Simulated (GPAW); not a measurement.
# Cu K-edge XANES of Cu2GeS3 (Cc), part 2 of 3

What does one-electron theory with a core hole give for the Cu K edge of Cu2GeS3 (Cc)?

GPAW 26.7.0; X-ray absorption from dipole matrix elements to empty bands, plane-wave PAW LDA.

So far. Step 2 (Ground state of the crystal): The mesh shows a gap of only 0.17 eV, so the system is treated as a metal and the core electron is put at the Fermi level (neutral cell).

### 4. Spectrum with XCH, Cu atom 3

The holes are 6.4 Å apart. In GPAW the data set carries the hole's charge, so charge=0 means a charged cell and charge=-1 a neutral one. The excited electron is kept in the cell, where it fills the lowest empty states and screens the hole. After the field has converged, empty bands are computed with the density fixed and the dipole matrix elements are summed.

The absorber has 2 S at 2.27 Å, 1 S at 2.28 Å and 1 S at 2.30 Å (tetrahedral, site symmetry 1).

Contents of xas.py:

```python
import numpy as np
from ase import Atoms
from ase.parallel import parprint, paropen
from gpaw import GPAW, PW, FermiDirac, Mixer, MixerDif, setup_paths
from gpaw.test import gen
setup_paths.insert(0, '.')
gen('Cu', name='fch1s', xcname='LDA', corehole=(1, 0, 1), write_xml=True)
from gpaw.mpi import world
world.barrier()

atoms = Atoms('Ge2Cu4S6',
    cell=[[6.4177801, 0, 0],
     [-2.10433514, 0, 6.08623479],
     [3.20889005, -5.60146578, 0]],
    scaled_positions=[[0.54871882, 0.37919192, 0.17487025],
     [0.72358907, 0.87919192, 0.82512975],
     [0.86894835, 0.36024284, 0.50389192],
     [0.20058297, 0.36002952, 0.83001268],
     [0.37284027, 0.86024284, 0.49610808],
     [0.03059565, 0.86002952, 0.16998732],
     [0.57796992, 0.4935472, 0.83547069],
     [0.41344061, 0.9935472, 0.16452931],
     [0.08466488, 0.98477142, 0.83113891],
     [0.91580379, 0.48477142, 0.16886109],
     [0.74456001, 0.9872171, 0.50572767],
     [0.25028768, 0.4872171, 0.49427233]],
    pbc=True)
atoms.calc = calc = GPAW(legacy_gpaw=True, mode=PW(430), xc='LDA', setups={2: 'fch1s'},
    kpts={'size': (3, 3, 3), 'gamma': True}, occupations=FermiDirac(0.1),
    charge=-1, mixer=Mixer(0.1, 5, 50), maxiter=150,
    convergence={'density': 0.0001}, txt='scf.txt')
energy = atoms.get_potential_energy() + calc.get_reference_energy()
ef = calc.get_fermi_level()
out = dict(energy=energy, fermi=ef, forces=atoms.get_forces().tolist())
parprint(f'all-electron energy {energy:.4f} eV, Fermi level {ef:.4f} eV')
ev = np.array([[calc.get_eigenvalues(k, s) for k in range(len(calc.get_ibz_k_points()))] for s in range(calc.get_number_of_spins())])
out['homo'], out['lumo'], out['counts'] = ev[ev < ef].max(), ev[ev > ef].min(), sorted(set((ev < ef).sum((0, 2)).tolist()))
out['filled'] = (ev[:, 0] < ef).sum(1).tolist()

from ase.units import Ha
from gpaw.xas import dipole_matrix_elements
nb = int(calc.get_number_of_electrons() / 2) + 133
top, nb = nb, nb + 8 + nb // 12
nscf = calc.fixed_density(kpts={'size': (3, 3, 3), 'gamma': True}, nbands=nb,
    convergence={'bands': top, 'eigenstates': 1e-5}, maxiter=60, txt='nscf.txt')
cell = atoms.cell.array
ops = [cell.T @ U.T @ np.linalg.inv(cell.T) for U in nscf.wfs.kd.symmetry.op_scc]
E = np.arange(-6, 34, 0.1)
fwhm = np.interp(E, [4, 25], [1.55, 3.5])
Y, X, zero, highest = 0, 0, 1e9, 1e9
for spin in range(nscf.get_number_of_spins()):
    wfs = nscf.wfs
    A = dipole_matrix_elements(wfs.setups[2])
    eps = np.zeros((wfs.kd.nibzkpts, nb))
    d = np.zeros((3, A.shape[1], wfs.kd.nibzkpts, nb), complex)
    for kpt in wfs.kpt_u:
        if kpt.s == spin and 2 in kpt.P_ani:
            eps[kpt.k] = kpt.eps_n * Ha
            d[:, :, kpt.k] = (kpt.weight * wfs.nspins / 2) ** 0.5 * np.inner(A, kpt.P_ani[2])
    world.sum(eps)
    world.sum(d)
    T = np.einsum('amkn,bmkn->abkn', d, d.conj()).real
    T = sum(np.einsum('ai,ijkn,bj->abkn', R, T, R) for R in ops) / len(ops)
    empty = eps > ef
    zero, highest = min(zero, eps[empty].min()), min(highest, eps[:, top - 1].min())
    lines = [(eps, T, empty)] if spin == 0 else lines + [(eps, T, empty)]
for eps, T, empty in lines:
    f = np.einsum('aakn->akn', T).reshape(3, -1)
    x = eps.ravel() - zero
    w = np.interp(x, E, fwhm) / 2.35482
    g = np.exp(-0.5 * ((E[:, None] - x) / w) ** 2) / (w * (2 * np.pi) ** 0.5)
    Y = Y + (f * empty.ravel()) @ g.T
    X = X + (f * ~empty.ravel()) @ g.T
out.update(E=E.round(2).tolist(), xas=Y.tolist(), xes=X.tolist(), zero=zero, valid=highest - zero, nk=len(eps), nb=nb)
for i in range(0, len(E), 10):
    parprint(f'{E[i]:7.2f}', *(f'{v:10.3e}' for v in Y[:, i]))
import json
with paropen('out.json', 'w') as f:
    json.dump(out, f)
```

Started as:

```sh
OMP_NUM_THREADS=1 mpirun -n 4 gpaw python xas.py
```

Numbers of over 12 decimals in the logs are rounded to 6 here.

Output:

```text
Input parameters:
  charge: -1
  convergence: {density: 0.0001}
  kpts: {gamma: True,
         size: (3, 3, 3)}
  maxiter: 150
  mixer: {backend: pulay,
          beta: 0.1,
          method: separate,
          nmaxold: 5,
          weight: 50}
  mode: {ecut: 430.0,
         name: pw}
  occupations: {fixmagmom: False,
                name: fermi-dirac,
                width: 0.1}
  setups: {2: fch1s}

Initialize ...

[... PAW data sets ...]

Reference energy: -349788.630534  # eV

Spin-paired calculation

[... convergence settings ...]
Symmetries present (total): 1
  [... symmetry matrices ...]

27 k-points: 3 x 3 x 3 Monkhorst-Pack grid
14 k-points in the irreducible part of the Brillouin zone
       k-points in crystal coordinates                weights
   0:     0.00000000    0.00000000    0.00000000          1/27
   1:     0.00000000    0.00000000    0.33333333          2/27
   2:     0.00000000    0.33333333   -0.33333333          2/27
   3:     0.00000000    0.33333333    0.00000000          2/27
   4:     0.00000000    0.33333333    0.33333333          2/27
   5:     0.33333333   -0.33333333   -0.33333333          2/27
   6:     0.33333333   -0.33333333    0.00000000          2/27
   7:     0.33333333   -0.33333333    0.33333333          2/27
   8:     0.33333333    0.00000000   -0.33333333          2/27
   9:     0.33333333    0.00000000    0.00000000          2/27
          ...
  13:     0.33333333    0.33333333    0.33333333          2/27

Wave functions: Plane wave expansion
  Cutoff energy: 430.000 eV
  Number of coefficients (min, max): 4403, 4452
  Pulay-stress correction: 0.000000 eV/Ang^3 (de/decut=0.000000)
  Using FFTW library
  Wavefunction extrapolation:
    Improved wavefunction reuse through dual PAW basis

Occupation numbers: Fermi-Dirac:
  width: 0.1000  # eV

Eigensolver
   Davidson(niter=2)

Densities:
  Coarse grid: 32*32*32 grid
  Fine grid: 64*64*64 grid
  Total Charge: 0.000000

Density mixing:
  Method: separate
  Backend: pulay
  Linear mixing parameter: 0.1
  old densities: 5
  Width of damping distribution: 1.1
  Damping of long wavelength oscillations: 50

[... Hamiltonian set-up ...]
Number of atoms: 12
Number of atomic orbitals: 68
Number of bands in calculation: 58
Number of valence electrons: 89
Bands to converge: occupied

... initialized

Initializing position-dependent things.

Density initialized from atomic densities
Creating initial wave functions:
  58 bands from LCAO basis set

               S
          Cu         S
             S  Cu
                       Ge
                         S
                S   Ge
                       S   Cu
                  Cu

Atomic positions and initial magnetic moments

Positions:
   0 Ge     3.284749   -0.979530    2.307851    ( 0.0000,  0.0000,  0.0000)
   1 Ge     5.441472   -4.621936    5.350968    ( 0.0000,  0.0000,  0.0000)
   2 Cu     6.435582   -2.822533    2.192523    ( 0.0000,  0.0000,  0.0000)
   3 Cu     3.193094   -4.649288    2.191224    ( 0.0000,  0.0000,  0.0000)
   4 Cu     2.174524   -2.778932    5.235640    ( 0.0000,  0.0000,  0.0000)
   5 Cu    -1.067964   -0.952178    5.234342    ( 0.0000,  0.0000,  0.0000)
   6 S      5.351629   -4.679860    3.003844    ( 0.0000,  0.0000,  0.0000)
   7 S      1.090571   -0.921605    6.046962    ( 0.0000,  0.0000,  0.0000)
   8 S      1.138105   -4.655596    5.993550    ( 0.0000,  0.0000,  0.0000)
   9 S      5.399162   -0.945870    2.950433    ( 0.0000,  0.0000,  0.0000)
  10 S      4.323811   -2.832816    6.008435    ( 0.0000,  0.0000,  0.0000)
  11 S      2.167089   -2.768650    2.965318    ( 0.0000,  0.0000,  0.0000)

Unit cell:
           periodic     x           y           z      points  spacing
  1. axis:    yes    6.417780    0.000000    0.000000    32     0.1667
  2. axis:    yes   -2.104335    0.000000    6.086235    32     0.1902
  3. axis:    yes    3.208890   -5.601466    0.000000    32     0.1750

  Lengths:   6.417780   6.439758   6.455493
  Angles:   99.348069  60.193066 109.072990

Effective grid spacing dv^(1/3) = 0.1883

iter:   1   -74.052873
iter:   2   -70.168919   -0.66  -1.16
iter:   3   -69.115113   -1.36  -1.23
iter:   4   -68.381567   -1.58  -1.33
iter:   5   -68.307524   -2.57  -1.57
iter:   6   -68.283837   -2.47  -1.75
iter:   7   -68.249782   -2.46  -2.25
iter:   8   -68.252747c  -2.89  -2.47
iter:   9   -68.240766c  -3.55  -2.54
iter:  10   -68.240234c  -4.03  -3.00
iter:  11   -68.240318c  -4.95  -3.14
iter:  12   -68.240247c  -5.26  -3.36
iter:  13   -68.240201c  -5.66  -3.53
iter:  14   -68.240210c  -6.71  -3.86
iter:  15   -68.240213c  -6.23  -3.97
iter:  16   -68.240210c  -7.33  -4.15c
iter:  17   -68.240201c  -6.56  -4.26c
iter:  18   -68.240203c  -7.47c -4.64c

Converged after 18 iterations.

Dipole moment: (-8.314002, -0.013745, 22.125636) |e|*Ang

Energy contributions relative to reference atoms: (reference = -349788.630534)

Kinetic:        +60.107417
Potential:      -61.761336
External:        +0.000000
XC:             -67.083033
Entropy (-ST):   -0.117878
Local:           +0.555688
SIC:             +0.000000
--------------------------
Free energy:    -68.299142
Extrapolated:   -68.240203

Showing only first 2 kpts
 Kpt  Band  Eigenvalues  Occupancy
  0    42      5.63595    1.99998
  0    43      5.78009    1.99991
  0    44      5.98410    1.99929
  0    45      6.76652    1.06064

  1    42      5.29032    2.00000
  1    43      5.56850    1.99999
  1    44      6.60415    1.70265
[...]
Fermi level: 6.77866

No gap
No difference between direct/indirect transitions

Forces in eV/Ang:
  0 Ge   -0.21649    0.26135   -0.70561
  1 Ge    0.04456   -0.55633    0.06984
  2 Cu    0.12186    0.07640   -0.07525
  3 Cu    0.01474    0.03166   -0.08743
  4 Cu   -0.07108    0.04927    0.06498
  5 Cu    0.03499    0.03351    0.05015
  6 S    -0.65160    0.17029   -0.23628
  7 S    -0.09332   -0.21415   -0.52571
  8 S     0.62478   -0.03165    0.28237
  9 S     0.77794    0.39812    0.68837
 10 S    -0.51470    0.83529   -0.18329
 11 S    -0.07298   -1.05496    0.65762
Scalar-relativistic atomic LDA calculation for Cu (Copper, Z=29)
Core hole in 1s state (1s occupation: 1.0)
600 radial gridpoints.
|------------------------------------------------|
|------------------------------------------------|
[... the atom generator's iteration count ...]

Energy contributions:
-------------------------
Kinetic:    +1336.692400
XC:           -57.131451
Potential:  -2600.779951
-------------------------
Total:      -1321.219003

state      eigenvalue         ekin         rmax
-----------------------------------------------
1s^1.0 :  -337.058981   426.036309        0.034
2s^2.0 :   -41.859242    83.018235        0.193
2p^6.0 :   -37.118937    82.366106        0.153
3s^2.0 :    -4.941495    18.413630        0.596
3p^6.0 :    -3.402187    16.582998        0.594
3d^10.0:    -0.747943    11.230631        0.562
4s^1.0 :    -0.517664     1.791433        2.006
4p^0.0 :    -0.294182     1.077284        2.520
-----------------------------------------------
(units: Bohr and Hartree)

Generating PAW setup
Kinetic energy of the core from tauc = 1233.538363
Cutoffs:
rc(s)=2.200
rc(p)=2.200
rc(d)=2.000
rc(vbar)=1.800
rc(comp)=2.000
rc(nct)=2.200

Kinetic energy of the core states: 1222.594660
Charge: 1.0
Core electrons: 17.0
Valence electrons: 11.0
Pseudo-core charge: 0.267927
Shape function alpha=2.500
Pseudo-electron charge 3.306954
state    eigenvalue         norm
--------------------------------
4s(1) :    -0.517664     1.110086
*s    :     0.482336
4p(0) :    -0.294182     1.012069
*p    :     0.705818
3d(10):    -0.747943     0.192894
*d    :     0.252057
--------------------------------

Diagonalizing with gridspacing h=0.050

state   all-electron     PAW
-------------------------------
4s:      -0.517664    -0.517809
4p:      -0.294182    -0.294289
3d:      -0.747943    -0.748405
*f:                   -0.018700
-------------------------------
all-electron energy -349856.8707 eV, Fermi level 6.7787 eV
[...]
31.00  2.166e-07  2.137e-07  2.233e-07
  32.00  2.047e-07  1.983e-07  2.074e-07
  33.00  1.745e-07  1.704e-07  1.767e-07
```

Wall time 92 s (4 MPI ranks of Arm Neoverse V2, shared host); peak memory 0.4 GiB; 6.1 min of CPU time.

The Cu K spectrum, Cu atom 3, excited-electron core hole (neutral cell) (energy from the lowest empty level; intensity scaled to a mean of 1 over the first 20 eV; polarised curves are means over the symmetry-equivalent atoms):

| E (eV) | isotropic | ε ∥ x | ε ∥ y | ε ∥ z |
| --- | --- | --- | --- | --- |
| -2.0 | 0.00 | 0.00 | 0.00 | 0.00 |
| -1.5 | 0.00 | 0.00 | 0.00 | 0.00 |
| -1.0 | 0.01 | 0.01 | 0.02 | 0.01 |
| -0.5 | 0.04 | 0.02 | 0.06 | 0.04 |
| 0.0 | 0.09 | 0.06 | 0.12 | 0.08 |
| 0.5 | 0.15 | 0.14 | 0.18 | 0.15 |
| 1.0 | 0.24 | 0.24 | 0.25 | 0.24 |
| 1.5 | 0.34 | 0.34 | 0.33 | 0.34 |
| 2.0 | 0.42 | 0.41 | 0.42 | 0.42 |
| 2.5 | 0.52 | 0.53 | 0.54 | 0.49 |
| 3.0 | 0.69 | 0.73 | 0.72 | 0.60 |
| 3.5 | 0.94 | 1.03 | 0.96 | 0.82 |
| 4.0 | 1.21 | 1.32 | 1.21 | 1.11 |
| 4.5 | 1.42 | 1.50 | 1.38 | 1.37 |
| 5.0 | 1.49 | 1.52 | 1.47 | 1.48 |
| 5.5 | 1.41 | 1.37 | 1.43 | 1.44 |
| 6.0 | 1.24 | 1.14 | 1.27 | 1.31 |
| 6.5 | 1.06 | 0.96 | 1.07 | 1.13 |
| 7.0 | 0.94 | 0.90 | 0.95 | 0.98 |
| 7.5 | 0.93 | 0.93 | 0.94 | 0.92 |
| 8.0 | 0.99 | 1.01 | 0.99 | 0.96 |
| 8.5 | 1.04 | 1.06 | 1.02 | 1.04 |
| 9.0 | 1.04 | 1.05 | 1.00 | 1.06 |
| 9.5 | 0.98 | 0.99 | 0.96 | 1.00 |
| 10.0 | 0.93 | 0.92 | 0.94 | 0.94 |
| 10.5 | 0.95 | 0.92 | 0.99 | 0.94 |
| 11.0 | 1.03 | 1.00 | 1.09 | 1.00 |
| 11.5 | 1.12 | 1.11 | 1.17 | 1.08 |
| 12.0 | 1.16 | 1.17 | 1.17 | 1.13 |
| 12.5 | 1.14 | 1.15 | 1.12 | 1.14 |
| 13.0 | 1.09 | 1.10 | 1.06 | 1.11 |
| 13.5 | 1.05 | 1.05 | 1.04 | 1.07 |
| 14.0 | 1.05 | 1.04 | 1.06 | 1.04 |
| 14.5 | 1.07 | 1.06 | 1.10 | 1.04 |
| 15.0 | 1.10 | 1.10 | 1.13 | 1.06 |
| 15.5 | 1.13 | 1.14 | 1.15 | 1.11 |
| 16.0 | 1.17 | 1.17 | 1.16 | 1.17 |
| 16.5 | 1.20 | 1.20 | 1.18 | 1.21 |
| 17.0 | 1.21 | 1.21 | 1.18 | 1.23 |
| 17.5 | 1.20 | 1.21 | 1.17 | 1.22 |
| 18.0 | 1.18 | 1.19 | 1.15 | 1.19 |
| 18.5 | 1.16 | 1.17 | 1.14 | 1.16 |
| 19.0 | 1.14 | 1.15 | 1.13 | 1.14 |
| 19.5 | 1.13 | 1.13 | 1.12 | 1.13 |
| 20.0 | 1.12 | 1.11 | 1.11 | 1.12 |
| 20.5 | 1.10 | 1.10 | 1.10 | 1.10 |
| 21.0 | 1.08 | 1.08 | 1.07 | 1.09 |
| 21.5 | 1.06 | 1.05 | 1.05 | 1.07 |
| 22.0 | 1.03 | 1.03 | 1.02 | 1.04 |
| 22.5 | 1.01 | 1.00 | 1.01 | 1.02 |
| 23.0 | 0.99 | 0.98 | 0.99 | 1.00 |
| 23.5 | 0.98 | 0.97 | 0.98 | 0.97 |
| 24.0 | 0.96 | 0.96 | 0.98 | 0.95 |
| 24.5 | 0.95 | 0.96 | 0.97 | 0.94 |
| 25.0 | 0.95 | 0.96 | 0.96 | 0.93 |
| 25.5 | 0.95 | 0.97 | 0.96 | 0.94 |
| 26.0 | 0.97 | 0.98 | 0.96 | 0.96 |
| 26.5 | 0.98 | 0.99 | 0.98 | 0.98 |
| 27.0 | 1.00 | 1.00 | 1.00 | 1.00 |
| 27.5 | 1.03 | 1.02 | 1.03 | 1.02 |
| 28.0 | 1.06 | 1.04 | 1.07 | 1.05 |
| 28.5 | 1.09 | 1.07 | 1.12 | 1.09 |
| 29.0 | 1.14 | 1.11 | 1.17 | 1.14 |
| 29.5 | 1.18 | 1.15 | 1.20 | 1.19 |
| 30.0 | 1.22 | 1.20 | 1.23 | 1.24 |

Main maxima below 29 eV (height): 5.0 eV (1.49), 8.8 eV (1.05), 12.0 eV (1.16) and 17.0 eV (1.21). A K edge sees empty p states on the absorber.

The total-energy difference is 8991.72 eV. One term is added: -29.79 eV, since the hole is spin-paired here and a spin-polarised one costs that much less in the free atom (computed apart). The photon energy is then 8961.93 eV. The tabulated edge of the element is 8979 eV. The functional leaves an error in such absolute values: in the free atom LDA prices this hole 18.3 eV below PBE (computed apart), and PBE is itself good to a few eV.

### 5. Spectrum with XCH, Cu atom 4

The holes are 6.4 Å apart. The excited electron is kept in the cell, where it fills the lowest empty states and screens the hole. After the field has converged, empty bands are computed with the density fixed and the dipole matrix elements are summed.

The absorber has 3 S at 2.28 Å and 1 S at 2.31 Å (tetrahedral, site symmetry 1).

xas.py: that of step 4 with these lines changed.

```diff
@@ -27,3 +27,3 @@
     pbc=True)
-atoms.calc = calc = GPAW(legacy_gpaw=True, mode=PW(430), xc='LDA', setups={2: 'fch1s'},
+atoms.calc = calc = GPAW(legacy_gpaw=True, mode=PW(430), xc='LDA', setups={3: 'fch1s'},
     kpts={'size': (3, 3, 3), 'gamma': True}, occupations=FermiDirac(0.1),
@@ -52,3 +52,3 @@
     wfs = nscf.wfs
-    A = dipole_matrix_elements(wfs.setups[2])
+    A = dipole_matrix_elements(wfs.setups[3])
     eps = np.zeros((wfs.kd.nibzkpts, nb))
@@ -56,5 +56,5 @@
     for kpt in wfs.kpt_u:
-        if kpt.s == spin and 2 in kpt.P_ani:
+        if kpt.s == spin and 3 in kpt.P_ani:
             eps[kpt.k] = kpt.eps_n * Ha
-            d[:, :, kpt.k] = (kpt.weight * wfs.nspins / 2) ** 0.5 * np.inner(A, kpt.P_ani[2])
+            d[:, :, kpt.k] = (kpt.weight * wfs.nspins / 2) ** 0.5 * np.inner(A, kpt.P_ani[3])
     world.sum(eps)
```

Output:

```text
Input parameters:
  charge: -1
  convergence: {density: 0.0001}
  kpts: {gamma: True,
         size: (3, 3, 3)}
  maxiter: 150
  mixer: {backend: pulay,
          beta: 0.1,
          method: separate,
          nmaxold: 5,
          weight: 50}
  mode: {ecut: 430.0,
         name: pw}
  occupations: {fixmagmom: False,
                name: fermi-dirac,
                width: 0.1}
  setups: {3: fch1s}

Initialize ...

[...]
*d    :     0.252057
--------------------------------

Diagonalizing with gridspacing h=0.050

state   all-electron     PAW
-------------------------------
4s:      -0.517664    -0.517809
4p:      -0.294182    -0.294289
3d:      -0.747943    -0.748405
*f:                   -0.018700
-------------------------------
all-electron energy -349856.8815 eV, Fermi level 6.7748 eV
[...]
32.00  1.935e-07  2.083e-07  2.075e-07
  33.00  1.672e-07  1.767e-07  1.772e-07
[key lines of the parts left out:]
Converged after 18 iterations.
Dipole moment: (-8.970563, -0.440357, 22.121471) |e|*Ang
Free energy:    -68.307011
Fermi level: 6.77476
```

Run time: 93 s. Hardware: 4 MPI ranks; peak memory 0.4 GiB.

The Cu K spectrum, Cu atom 4, excited-electron core hole (neutral cell) (energy from the lowest empty level; intensity scaled to a mean of 1 over the first 20 eV; polarised curves are means over the symmetry-equivalent atoms):

| E (eV) | isotropic | ε ∥ x | ε ∥ y | ε ∥ z |
| --- | --- | --- | --- | --- |
| -2.0 | 0.00 | 0.00 | 0.00 | 0.00 |
| -1.5 | 0.00 | 0.00 | 0.00 | 0.00 |
| -1.0 | 0.01 | 0.02 | 0.01 | 0.01 |
| -0.5 | 0.03 | 0.06 | 0.02 | 0.02 |
| 0.0 | 0.08 | 0.12 | 0.06 | 0.06 |
| 0.5 | 0.15 | 0.21 | 0.12 | 0.12 |
| 1.0 | 0.24 | 0.31 | 0.20 | 0.22 |
| 1.5 | 0.34 | 0.41 | 0.28 | 0.34 |
| 2.0 | 0.43 | 0.50 | 0.35 | 0.44 |
| 2.5 | 0.53 | 0.59 | 0.47 | 0.52 |
| 3.0 | 0.69 | 0.74 | 0.68 | 0.64 |
| 3.5 | 0.94 | 1.02 | 0.95 | 0.84 |
| 4.0 | 1.22 | 1.33 | 1.21 | 1.11 |
| 4.5 | 1.41 | 1.48 | 1.39 | 1.34 |
| 5.0 | 1.46 | 1.45 | 1.48 | 1.46 |
| 5.5 | 1.40 | 1.32 | 1.43 | 1.44 |
| 6.0 | 1.26 | 1.19 | 1.25 | 1.34 |
| 6.5 | 1.10 | 1.09 | 1.03 | 1.19 |
| 7.0 | 0.99 | 1.02 | 0.89 | 1.05 |
| 7.5 | 0.95 | 1.00 | 0.88 | 0.96 |
| 8.0 | 0.97 | 1.00 | 0.95 | 0.95 |
| 8.5 | 1.00 | 1.01 | 1.02 | 0.97 |
| 9.0 | 1.01 | 0.98 | 1.05 | 0.98 |
| 9.5 | 0.98 | 0.93 | 1.04 | 0.97 |
| 10.0 | 0.96 | 0.89 | 1.02 | 0.97 |
| 10.5 | 1.00 | 0.93 | 1.04 | 1.02 |
| 11.0 | 1.07 | 1.02 | 1.08 | 1.10 |
| 11.5 | 1.12 | 1.10 | 1.12 | 1.14 |
| 12.0 | 1.13 | 1.14 | 1.13 | 1.11 |
| 12.5 | 1.09 | 1.11 | 1.09 | 1.06 |
| 13.0 | 1.05 | 1.05 | 1.06 | 1.03 |
| 13.5 | 1.04 | 1.03 | 1.04 | 1.04 |
| 14.0 | 1.06 | 1.05 | 1.06 | 1.07 |
| 14.5 | 1.10 | 1.10 | 1.09 | 1.10 |
| 15.0 | 1.13 | 1.15 | 1.12 | 1.12 |
| 15.5 | 1.15 | 1.19 | 1.14 | 1.13 |
| 16.0 | 1.16 | 1.20 | 1.15 | 1.14 |
| 16.5 | 1.17 | 1.21 | 1.16 | 1.15 |
| 17.0 | 1.17 | 1.20 | 1.17 | 1.16 |
| 17.5 | 1.17 | 1.17 | 1.18 | 1.16 |
| 18.0 | 1.16 | 1.15 | 1.18 | 1.17 |
| 18.5 | 1.16 | 1.13 | 1.17 | 1.18 |
| 19.0 | 1.16 | 1.12 | 1.15 | 1.19 |
| 19.5 | 1.15 | 1.12 | 1.14 | 1.18 |
| 20.0 | 1.13 | 1.11 | 1.12 | 1.15 |
| 20.5 | 1.10 | 1.10 | 1.10 | 1.10 |
| 21.0 | 1.07 | 1.07 | 1.08 | 1.05 |
| 21.5 | 1.03 | 1.04 | 1.05 | 1.01 |
| 22.0 | 1.01 | 1.02 | 1.01 | 0.99 |
| 22.5 | 0.99 | 1.00 | 0.99 | 0.98 |
| 23.0 | 0.98 | 0.98 | 0.96 | 0.98 |
| 23.5 | 0.97 | 0.98 | 0.95 | 0.98 |
| 24.0 | 0.97 | 0.98 | 0.95 | 0.97 |
| 24.5 | 0.96 | 0.97 | 0.95 | 0.97 |
| 25.0 | 0.96 | 0.97 | 0.96 | 0.96 |
| 25.5 | 0.97 | 0.98 | 0.97 | 0.96 |
| 26.0 | 0.97 | 0.98 | 0.97 | 0.96 |
| 26.5 | 0.98 | 0.99 | 0.99 | 0.96 |
| 27.0 | 0.99 | 1.00 | 1.00 | 0.97 |
| 27.5 | 1.01 | 1.01 | 1.03 | 1.00 |
| 28.0 | 1.05 | 1.04 | 1.07 | 1.03 |
| 28.5 | 1.09 | 1.07 | 1.12 | 1.09 |
| 29.0 | 1.14 | 1.10 | 1.17 | 1.16 |
| 29.5 | 1.19 | 1.14 | 1.22 | 1.22 |
| 30.0 | 1.23 | 1.17 | 1.26 | 1.27 |

Main maxima below 29 eV (height): 5.0 eV (1.46), 8.8 eV (1.01), 11.8 eV (1.13) and 16.8 eV (1.17). 

The total-energy difference is 8991.71 eV. With the free-atom term of -29.79 eV for this edge, the photon energy is 8961.92 eV.

(Continued in part 3 of 3.)

[Banner, clock and machine lines of the logs are left out without a mark of their own.]

[Logs are printed without paths, hosts, clocks, repeated set-up lines and the standing remarks that a program may print on its own settings, such as how far it seeks lower states.]

[Hosts, paths, dates, database ids (printed as entryN), source tags and the programs' standing remarks are cut or masked in the printed files.]

[Lists of maxima count a maximum above −3 eV only where it reaches 4 % of the highest in the window and stands out from its surroundings by 2 % of it (1.5 % where it reaches 55 %); shoulders and weaker maxima are passed over, and of the rest the first, up to two pre-edge ones and the few strongest are named.]
